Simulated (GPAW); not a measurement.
# Mg2Ge (Fm-3m): the Mg K absorption edge, part 2 of 3

What does one-electron theory with a core hole give for the Mg K edge of Mg2Ge (Fm-3m)?

GPAW 26.7.0; X-ray absorption from dipole matrix elements to empty bands, plane-wave PAW revPBE.

So far. Step 2 (The field without a hole): The mesh shows a gap of only 0.28 eV, so the system is treated as a metal and the core electron is put at the Fermi level (neutral cell). Step 3 (Spectrum without a core hole, Mg atom 2): Main maxima below 24 eV (height): 3.2 eV (1.23), 5.7 eV (1.04), 9.8 eV (1.31), 12.5 eV (1.80) and 16.2 eV (1.30). A K edge sees empty p states on the absorber.

The database entry behind the starting cell differs from later determinations by our own check (0.1 to 0.3 % short, probably kX units), so it need not match the best structure at ambient conditions.

### Step 5. Spectrum with XCH, Mg atom 2

The holes are 7.8 Å apart. In GPAW the data set carries the hole's charge, so charge=0 means a charged cell and charge=-1 a neutral one. The excited electron is kept in the cell, where it fills the lowest empty states and screens the hole. After the field has converged, empty bands are computed with the density fixed and the dipole matrix elements are summed.

The input, xas.py:

```python
import numpy as np
from ase import Atoms
from ase.parallel import parprint, paropen
from gpaw import GPAW, PW, FermiDirac, Mixer, MixerDif, setup_paths
from gpaw.test import gen
setup_paths.insert(0, '.')
gen('Mg', name='fch1s', xcname='revPBE', corehole=(1, 0, 1), write_xml=True)
from gpaw.mpi import world
world.barrier()

atoms = Atoms('Ge6Mg12',
    cell=[[3.189, 6.378, 3.189],
     [6.378, -3.189, -3.189],
     [3.189, 3.189, -6.378]],
    scaled_positions=[[0, 0, 0],
     [0.5, 0.16666667, 0.16666667],
     [0, 0.33333333, 0.33333333],
     [0.5, 0.5, 0.5],
     [0, 0.66666667, 0.66666667],
     [0.5, 0.83333333, 0.83333333],
     [0.125, 0.375, 0.625],
     [0.625, 0.54166667, 0.79166667],
     [0.125, 0.70833333, 0.95833333],
     [0.625, 0.875, 0.125],
     [0.125, 0.04166667, 0.29166667],
     [0.625, 0.20833333, 0.45833333],
     [0.375, 0.125, 0.875],
     [0.875, 0.29166667, 0.04166667],
     [0.375, 0.45833333, 0.20833333],
     [0.875, 0.625, 0.375],
     [0.375, 0.79166667, 0.54166667],
     [0.875, 0.95833333, 0.70833333]],
    pbc=True)
atoms.calc = calc = GPAW(legacy_gpaw=True, mode=PW(430), xc='revPBE', setups={6: 'fch1s'},
    kpts={'size': (3, 3, 3), 'gamma': True}, occupations=FermiDirac(0.1),
    charge=-1, mixer=Mixer(0.1, 5, 50), maxiter=150,
    convergence={'density': 0.0001}, txt='scf.txt')
energy = atoms.get_potential_energy() + calc.get_reference_energy()
ef = calc.get_fermi_level()
out = dict(energy=energy, fermi=ef, forces=atoms.get_forces().tolist())
parprint(f'all-electron energy {energy:.4f} eV, Fermi level {ef:.4f} eV')
ev = np.array([[calc.get_eigenvalues(k, s) for k in range(len(calc.get_ibz_k_points()))] for s in range(calc.get_number_of_spins())])
out['homo'], out['lumo'], out['counts'] = ev[ev < ef].max(), ev[ev > ef].min(), sorted(set((ev < ef).sum((0, 2)).tolist()))
out['filled'] = (ev[:, 0] < ef).sum(1).tolist()

from ase.units import Ha
from gpaw.xas import dipole_matrix_elements
nb = int(calc.get_number_of_electrons() / 2) + 234
top, nb = nb, nb + 8 + nb // 12
nscf = calc.fixed_density(kpts={'size': (3, 3, 3), 'gamma': True}, nbands=nb,
    convergence={'bands': top, 'eigenstates': 1e-5}, maxiter=60, txt='nscf.txt')
cell = atoms.cell.array
ops = [cell.T @ U.T @ np.linalg.inv(cell.T) for U in nscf.wfs.kd.symmetry.op_scc]
E = np.arange(-6, 34, 0.1)
fwhm = np.interp(E, [4, 25], [0.9, 3.5])
Y, X, zero, highest = 0, 0, 1e9, 1e9
for spin in range(nscf.get_number_of_spins()):
    wfs = nscf.wfs
    A = dipole_matrix_elements(wfs.setups[6])
    eps = np.zeros((wfs.kd.nibzkpts, nb))
    d = np.zeros((3, A.shape[1], wfs.kd.nibzkpts, nb), complex)
    for kpt in wfs.kpt_u:
        if kpt.s == spin and 6 in kpt.P_ani:
            eps[kpt.k] = kpt.eps_n * Ha
            d[:, :, kpt.k] = (kpt.weight * wfs.nspins / 2) ** 0.5 * np.inner(A, kpt.P_ani[6])
    world.sum(eps)
    world.sum(d)
    T = np.einsum('amkn,bmkn->abkn', d, d.conj()).real
    T = sum(np.einsum('ai,ijkn,bj->abkn', R, T, R) for R in ops) / len(ops)
    empty = eps > ef
    zero, highest = min(zero, eps[empty].min()), min(highest, eps[:, top - 1].min())
    lines = [(eps, T, empty)] if spin == 0 else lines + [(eps, T, empty)]
for eps, T, empty in lines:
    f = np.einsum('aakn->akn', T).reshape(3, -1)
    x = eps.ravel() - zero
    w = np.interp(x, E, fwhm) / 2.35482
    g = np.exp(-0.5 * ((E[:, None] - x) / w) ** 2) / (w * (2 * np.pi) ** 0.5)
    Y = Y + (f * empty.ravel()) @ g.T
    X = X + (f * ~empty.ravel()) @ g.T
out.update(E=E.round(2).tolist(), xas=Y.tolist(), xes=X.tolist(), zero=zero, valid=highest - zero, nk=len(eps), nb=nb)
for i in range(0, len(E), 10):
    parprint(f'{E[i]:7.2f}', *(f'{v:10.3e}' for v in Y[:, i]))
import json
with paropen('out.json', 'w') as f:
    json.dump(out, f)
```

On the command line:

```console
$ OMP_NUM_THREADS=1 mpirun -n 4 gpaw python xas.py
```

Numbers of over 12 decimals in the logs are rounded to 6 here.

Log:

```text
Input parameters:
  charge: -1
  convergence: {density: 0.0001}
  kpts: {gamma: True,
         size: (3, 3, 3)}
  maxiter: 150
  mixer: {backend: pulay,
          beta: 0.1,
          method: separate,
          nmaxold: 5,
          weight: 50}
  mode: {ecut: 430.0,
         name: pw}
  occupations: {fixmagmom: False,
                name: fermi-dirac,
                width: 0.1}
  setups: {6: fch1s}
  xc: revPBE

Initialize ...

[... PAW data sets ...]

Reference energy: -406711.427115  # eV

Spin-paired calculation

[... convergence settings ...]
Symmetries present (total): 2
  [... symmetry matrices ...]

27 k-points: 3 x 3 x 3 Monkhorst-Pack grid
10 k-points in the irreducible part of the Brillouin zone
       k-points in crystal coordinates                weights
   0:     0.00000000    0.00000000    0.00000000          1/27
   1:     0.00000000    0.33333333   -0.33333333          2/27
   2:     0.00000000    0.33333333    0.00000000          4/27
   3:     0.00000000    0.33333333    0.33333333          2/27
   4:     0.33333333   -0.33333333    0.33333333          2/27
   5:     0.33333333    0.00000000    0.00000000          2/27
   6:     0.33333333    0.00000000    0.33333333          4/27
   7:     0.33333333    0.33333333   -0.33333333          2/27
   8:     0.33333333    0.33333333    0.00000000          4/27
   9:     0.33333333    0.33333333    0.33333333          4/27

Wave functions: Plane wave expansion
  Cutoff energy: 430.000 eV
  Number of coefficients (min, max): 7859, 7907
  Pulay-stress correction: 0.000000 eV/Ang^3 (de/decut=0.000000)
  Using FFTW library
  Wavefunction extrapolation:
    Improved wavefunction reuse through dual PAW basis

Occupation numbers: Fermi-Dirac:
  width: 0.1000  # eV

Eigensolver
   Davidson(niter=2)

Densities:
  Coarse grid: 40*40*40 grid
  Fine grid: 80*80*80 grid
  Total Charge: 0.000000

Density mixing:
  Method: separate
  Backend: pulay
  Linear mixing parameter: 0.1
  old densities: 5
  Width of damping distribution: 1.1
  Damping of long wavelength oscillations: 50

[... Hamiltonian set-up ...]
Number of atoms: 18
Number of atomic orbitals: 120
Number of bands in calculation: 91
Number of valence electrons: 145
Bands to converge: occupied

... initialized

Initializing position-dependent things.

Density initialized from atomic densities
Creating initial wave functions:
  91 bands from LCAO basis set

                     Mg

                 Ge
       Ge            Mg      Mg
            Mg      Mg     Mg

                        Ge
               Ge    Mg      Mg      Mg
                    Mg     Mg

                                Ge
                       Ge
                           Mg

Atomic positions and initial magnetic moments

Positions:
   0 Ge     0.000000    0.000000    0.000000    ( 0.0000,  0.0000,  0.0000)
   1 Ge     3.189000    3.189000   -0.000000    ( 0.0000,  0.0000,  0.0000)
   2 Ge     3.189000    0.000000   -3.189000    ( 0.0000,  0.0000,  0.0000)
   3 Ge     6.378000    3.189000   -3.189000    ( 0.0000,  0.0000,  0.0000)
   4 Ge     6.378000    0.000000   -6.378000    ( 0.0000,  0.0000,  0.0000)
   5 Ge     9.567000    3.189000   -6.378000    ( 0.0000,  0.0000,  0.0000)
   6 Mg     4.783500    1.594500   -4.783500    ( 0.0000,  0.0000,  0.0000)
[...]
15 Mg     7.972500    4.783500   -1.594500    ( 0.0000,  0.0000,  0.0000)
  16 Mg     7.972500    1.594500   -4.783500    ( 0.0000,  0.0000,  0.0000)
  17 Mg    11.161500    4.783500   -4.783500    ( 0.0000,  0.0000,  0.0000)

Unit cell:
           periodic     x           y           z      points  spacing
  1. axis:    yes    3.189000    6.378000    3.189000    40     0.1841
  2. axis:    yes    6.378000   -3.189000   -3.189000    40     0.1617
  3. axis:    yes    3.189000    3.189000   -6.378000    40     0.1617

  Lengths:   7.811423   7.811423   7.811423
  Angles:   60.000000  80.405932  99.594068

Effective grid spacing dv^(1/3) = 0.1825

iter:   1   -58.282976
iter:   2   -56.163713   -0.42  -1.14
iter:   3   -54.548679   -0.43  -1.22
iter:   4   -54.483855   -1.21  -1.42
iter:   5   -54.514424c  -1.63  -1.73
iter:   6   -54.488695c  -1.96  -1.89
iter:   7   -54.492452c  -2.44  -2.33
iter:   8   -54.480941c  -3.02  -2.54
iter:   9   -54.480581c  -4.28  -3.11
iter:  10   -54.480477c  -4.99  -3.31
iter:  11   -54.480312c  -5.40  -3.39
iter:  12   -54.480325c  -6.17  -3.63
iter:  13   -54.480324c  -6.72  -3.79
iter:  14   -54.480326c  -6.84  -3.92
iter:  15   -54.480330c  -7.41c -4.14c

Converged after 15 iterations.

Dipole moment: (-0.222101, -0.452905, -0.222101) |e|*Ang

Energy contributions relative to reference atoms: (reference = -406711.427115)

Kinetic:        +78.834843
Potential:      -53.873801
External:        +0.000000
XC:             -79.233707
Entropy (-ST):   -0.098644
Local:           -0.158343
SIC:             +0.000000
--------------------------
Free energy:    -54.529652
Extrapolated:   -54.480330

Showing only first 2 kpts
 Kpt  Band  Eigenvalues  Occupancy
  0    70      4.61356    1.99266
  0    71      4.61738    1.99238
  0    72      5.11960    1.26549
  0    73      5.60470    0.02659

  1    70      3.96919    1.99999
  1    71      3.98933    1.99999
  1    72      4.98721    1.73242
[...]
Fermi level: 5.17400

No gap
No difference between direct/indirect transitions

Forces in eV/Ang:
  0 Ge    0.23998   -0.27825    0.23998
  1 Ge    0.01775    0.01437    0.00252
  2 Ge    0.27757    0.25545   -0.29963
  3 Ge   -0.23763   -0.27812   -0.23763
  4 Ge   -0.29963    0.25545    0.27757
  5 Ge    0.00252    0.01437    0.01775
  6 Mg    0.00181    0.02487    0.00181
[...]
15 Mg   -0.02256    0.17365   -0.02256
 16 Mg   -0.01295    0.00872    0.01493
 17 Mg    0.12085   -0.11370   -0.11684
Scalar-relativistic atomic revPBE calculation for Mg (Magnesium, Z=12)
Core hole in 1s state (1s occupation: 1.0)
450 radial gridpoints.
|------------------------------------------------|
|------------------------------------------------|
[... the atom generator's iteration count ...]

Energy contributions:
-------------------------
Kinetic:     +151.784053
XC:           -13.203458
Potential:   -290.323951
-------------------------
Total:       -151.743356

state      eigenvalue         ekin         rmax
-----------------------------------------------
1s^1.0 :   -50.937748    70.384686        0.084
2s^2.0 :    -4.065547    10.149042        0.516
2p^6.0 :    -2.901195     9.782841        0.431
3s^2.0 :    -0.531733     1.202117        2.079
3p^0.0 :    -0.338834     0.886657        2.398
-----------------------------------------------
(units: Bohr and Hartree)

Generating PAW setup
Kinetic energy of the core from tauc = 70.516540
Cutoffs:
rc(s)=2.060
rc(p)=2.050
rc(d)=1.960
rc(vbar)=2.000
rc(comp)=1.950
rc(nct)=2.060

Kinetic energy of the core states: 70.384686
Charge: 1.0
Core electrons: 1.0
Valence electrons: 10.0
Pseudo-core charge: 0.000000
Shape function alpha=2.630
Pseudo-electron charge 2.546234
state    eigenvalue         norm
--------------------------------
2s(2) :    -4.065547     0.087164
3s(2) :    -0.531733     1.044232
2p(6) :    -2.901195     0.047240
3p(0) :    -0.338834     0.999209
*d    :     0.000000
--------------------------------

Diagonalizing with gridspacing h=0.050

state   all-electron     PAW
-------------------------------
2s:      -4.065547    -4.066065
2p:      -2.901195    -2.901844
*d:                   -0.120047
*f:                   -0.023837
-------------------------------
all-electron energy -406765.9074 eV, Fermi level 5.1740 eV
[...]
31.00  6.089e-06  6.161e-06  6.089e-06
  32.00  6.399e-06  6.468e-06  6.399e-06
  33.00  6.490e-06  6.491e-06  6.490e-06
```

The job ended after 4.8 min (4 MPI ranks of Arm Neoverse V2, shared host; peak memory 0.53 GiB; 19 min of CPU time).

The Mg K spectrum, Mg atom 2, excited-electron core hole (neutral cell) (energy from the lowest empty level; intensity scaled to a mean of 1 over the first 20 eV):

```csv
E (eV),intensity
-2.00,0.00
-1.25,0.00
-0.50,0.05
0.25,0.53
1.00,1.10
1.75,1.76
2.50,1.38
3.25,0.98
4.00,1.01
4.75,1.07
5.50,0.94
6.25,1.09
7.00,0.94
7.75,0.89
8.50,1.35
9.25,1.65
10.00,1.36
10.75,1.20
11.50,1.13
12.25,1.04
13.00,0.92
13.75,0.83
14.50,0.79
15.25,0.76
16.00,0.72
16.75,0.70
17.50,0.70
18.25,0.69
19.00,0.64
19.75,0.58
20.50,0.54
21.25,0.54
22.00,0.59
22.75,0.67
23.50,0.72
24.25,0.71
25.00,0.65
25.75,0.58
26.50,0.53
27.25,0.53
28.00,0.56
28.75,0.61
29.50,0.66
30.25,0.70
31.00,0.74
```

Main maxima below 24 eV (height): 1.8 eV (1.77), 4.6 eV (1.09), 6.2 eV (1.09), 9.2 eV (1.66) and 23.8 eV (0.72). 

The total-energy difference is 1315.28 eV. One term is added: -12.99 eV, since the hole is spin-paired here and a spin-polarised one costs that much less in the free atom (computed apart). The photon energy is then 1302.29 eV. The tabulated edge of the element is 1303 eV. The functional leaves an error of a few eV in such absolute values.

### Step 6. Spectrum with HCH, Mg atom 2

The holes are 7.8 Å apart. The data set carries half a charge, which charge=0 leaves uncompensated but for the background. Half a hole is Slater's transition state, a compromise that weakens the attraction. After the field has converged, empty bands are computed with the density fixed and the dipole matrix elements are summed.

Changed against the first core-hole run: core hole from full to half.

Edit xas.py of step 5 so:

```diff
@@ -6,3 +6,3 @@
 setup_paths.insert(0, '.')
-gen('Mg', name='fch1s', xcname='revPBE', corehole=(1, 0, 1), write_xml=True)
+gen('Mg', name='hch1s', xcname='revPBE', corehole=(1, 0, 0.5), write_xml=True)
 from gpaw.mpi import world
@@ -33,5 +33,5 @@
     pbc=True)
-atoms.calc = calc = GPAW(legacy_gpaw=True, mode=PW(430), xc='revPBE', setups={6: 'fch1s'},
+atoms.calc = calc = GPAW(legacy_gpaw=True, mode=PW(430), xc='revPBE', setups={6: 'hch1s'},
     kpts={'size': (3, 3, 3), 'gamma': True}, occupations=FermiDirac(0.1),
-    charge=-1, mixer=Mixer(0.1, 5, 50), maxiter=150,
+    charge=0, mixer=Mixer(0.1, 5, 50), maxiter=150,
     convergence={'density': 0.0001}, txt='scf.txt')
```

Log:

```text
Input parameters:
  convergence: {density: 0.0001}
  kpts: {gamma: True,
         size: (3, 3, 3)}
  maxiter: 150
  mixer: {backend: pulay,
          beta: 0.1,
          method: separate,
          nmaxold: 5,
          weight: 50}
  mode: {ecut: 430.0,
         name: pw}
  occupations: {fixmagmom: False,
                name: fermi-dirac,
                width: 0.1}
  setups: {6: hch1s}
  xc: revPBE

Initialize ...

[...]
*d    :     0.000000
--------------------------------

Diagonalizing with gridspacing h=0.050

state   all-electron     PAW
-------------------------------
2s:      -3.474549    -3.475099
2p:      -2.270944    -2.271702
*d:                   -0.030510
*f:                    0.023599
-------------------------------
all-electron energy -407440.7563 eV, Fermi level 4.8351 eV
[...]
32.00  6.854e-06  6.926e-06  6.854e-06
  33.00  7.247e-06  7.256e-06  7.247e-06
[key lines of the parts left out:]
Converged after 17 iterations.
Dipole moment: (-0.135105, -0.285313, -0.135105) |e|*Ang
Free energy:    -52.205539
Fermi level: 4.83509
```

Elapsed: 5 min, on 4 MPI ranks; peak memory 0.52 GiB.

```csv
E (eV),first run,this run
-2.0,0.00,0.00
-1.0,0.00,0.00
0.0,0.33,0.12
1.0,1.10,0.52
2.0,1.74,1.27
3.0,1.01,1.18
4.0,1.01,0.93
5.0,1.00,1.00
6.0,1.07,0.85
7.0,0.94,1.01
8.0,0.98,0.81
9.0,1.64,1.18
10.0,1.36,1.56
11.0,1.17,1.40
12.0,1.07,1.30
13.0,0.92,1.18
14.0,0.81,1.03
15.0,0.77,0.96
16.0,0.72,0.89
17.0,0.70,0.83
18.0,0.69,0.82
19.0,0.64,0.79
20.0,0.56,0.71
21.0,0.54,0.62
22.0,0.59,0.61
23.0,0.69,0.70
24.0,0.72,0.79
25.0,0.65,0.78
26.0,0.56,0.68
27.0,0.52,0.60
28.0,0.56,0.58
29.0,0.63,0.63
30.0,0.69,0.70
31.0,0.74,0.76
```

Against the first run the r.m.s. difference is 25 %. A shift of +0.6 eV leaves 14 %. Another feature, at 9.9 eV (1.56), becomes the highest below 16 eV; the one at 1.8 eV (1.77) is now at 2.4 eV (1.43).

### Step 7. Supercell without a hole, the energy reference

The cell and mesh change for the next run, so it gets a reference energy of its own.

The input, scf.py:

```python
import numpy as np
from ase import Atoms
from ase.parallel import parprint, paropen
from gpaw import GPAW, PW, FermiDirac, Mixer, MixerDif, setup_paths
from gpaw.test import gen
setup_paths.insert(0, '.')
gen('Mg', name='nch1s', xcname='revPBE', corehole=(1, 0, 0), write_xml=True)
from gpaw.mpi import world
world.barrier()

atoms = Atoms('Ge3Mg6',
    cell=[[0, -3.189, -3.189],
     [0, -3.189, 3.189],
     [-9.567, 0, 3.189]],
    scaled_positions=[[0, 0, 0],
     [0.66666667, 0.33333333, 0.33333333],
     [0.33333333, 0.66666667, 0.66666667],
     [0.25, 0.25, 0.5],
     [0.91666667, 0.58333333, 0.83333333],
     [0.58333333, 0.91666667, 0.16666667],
     [0.41666667, 0.08333333, 0.83333333],
     [0.08333333, 0.41666667, 0.16666667],
     [0.75, 0.75, 0.5]],
    pbc=True)
atoms.calc = calc = GPAW(legacy_gpaw=True, mode=PW(430), xc='revPBE', setups={3: 'nch1s'},
    kpts={'size': (4, 4, 4), 'gamma': True}, occupations=FermiDirac(0.1),
    charge=0, mixer=Mixer(0.1, 5, 50), maxiter=150,
    convergence={'density': 0.0001}, txt='scf.txt')
energy = atoms.get_potential_energy() + calc.get_reference_energy()
ef = calc.get_fermi_level()
out = dict(energy=energy, fermi=ef, forces=atoms.get_forces().tolist())
parprint(f'all-electron energy {energy:.4f} eV, Fermi level {ef:.4f} eV')
ev = np.array([[calc.get_eigenvalues(k, s) for k in range(len(calc.get_ibz_k_points()))] for s in range(calc.get_number_of_spins())])
out['homo'], out['lumo'], out['counts'] = ev[ev < ef].max(), ev[ev > ef].min(), sorted(set((ev < ef).sum((0, 2)).tolist()))
out['filled'] = (ev[:, 0] < ef).sum(1).tolist()
import json
with paropen('out.json', 'w') as f:
    json.dump(out, f)
```

On the command line:

```console
$ OMP_NUM_THREADS=1 mpirun -n 4 gpaw python scf.py
```

Log:

```text
Input parameters:
  convergence: {density: 0.0001}
  kpts: {gamma: True,
         size: (4, 4, 4)}
  maxiter: 150
  mixer: {backend: pulay,
          beta: 0.1,
          method: separate,
          nmaxold: 5,
          weight: 50}
  mode: {ecut: 430.0,
         name: pw}
  occupations: {fixmagmom: False,
                name: fermi-dirac,
                width: 0.1}
  setups: {3: nch1s}
  xc: revPBE

Initialize ...

[...]
warnings.warn('Using symmetrized grid: ({},{},{}).\n'.format(*N_c))
<dir> UserWarning: Using symmetrized grid: (49,49,49).

  warnings.warn('Using symmetrized grid: ({},{},{}).\n'.format(*N_c))
<dir> UserWarning: Initial realspace grid (24,24,49) inconsistent with symmetries.
  warnings.warn(
<dir> UserWarning: Using symmetrized grid: (49,49,49).

  warnings.warn('Using symmetrized grid: ({},{},{}).\n'.format(*N_c))
all-electron energy -204040.4560 eV, Fermi level 4.7317 eV
[key lines of the parts left out:]
Converged after 18 iterations.
Dipole moment: (-0.000000, 0.000000, 0.000000) |e|*Ang
Free energy:    -23.408466
Fermi level: 4.73168
```

Run time: 69 s. Hardware: 4 MPI ranks; peak memory 0.41 GiB.

Reference energy: -204040.456 eV with the cores included.

(Continued in part 3 of 3.)

[Banner, clock and machine lines of the logs are left out without a mark of their own.]

[Logs are printed without paths, hosts, clocks, repeated set-up lines and the standing remarks that a program may print on its own settings, such as how far it seeks lower states.]

[Hosts, paths, dates, database ids (printed as entryN), source tags and the programs' standing remarks are cut or masked in the printed files.]

[Lists of maxima count a maximum above −3 eV only where it reaches 4 % of the highest in the window and stands out from its surroundings by 2 % of it (1.5 % where it reaches 55 %); shoulders and weaker maxima are passed over, and of the rest the first, up to two pre-edge ones and the few strongest are named.]
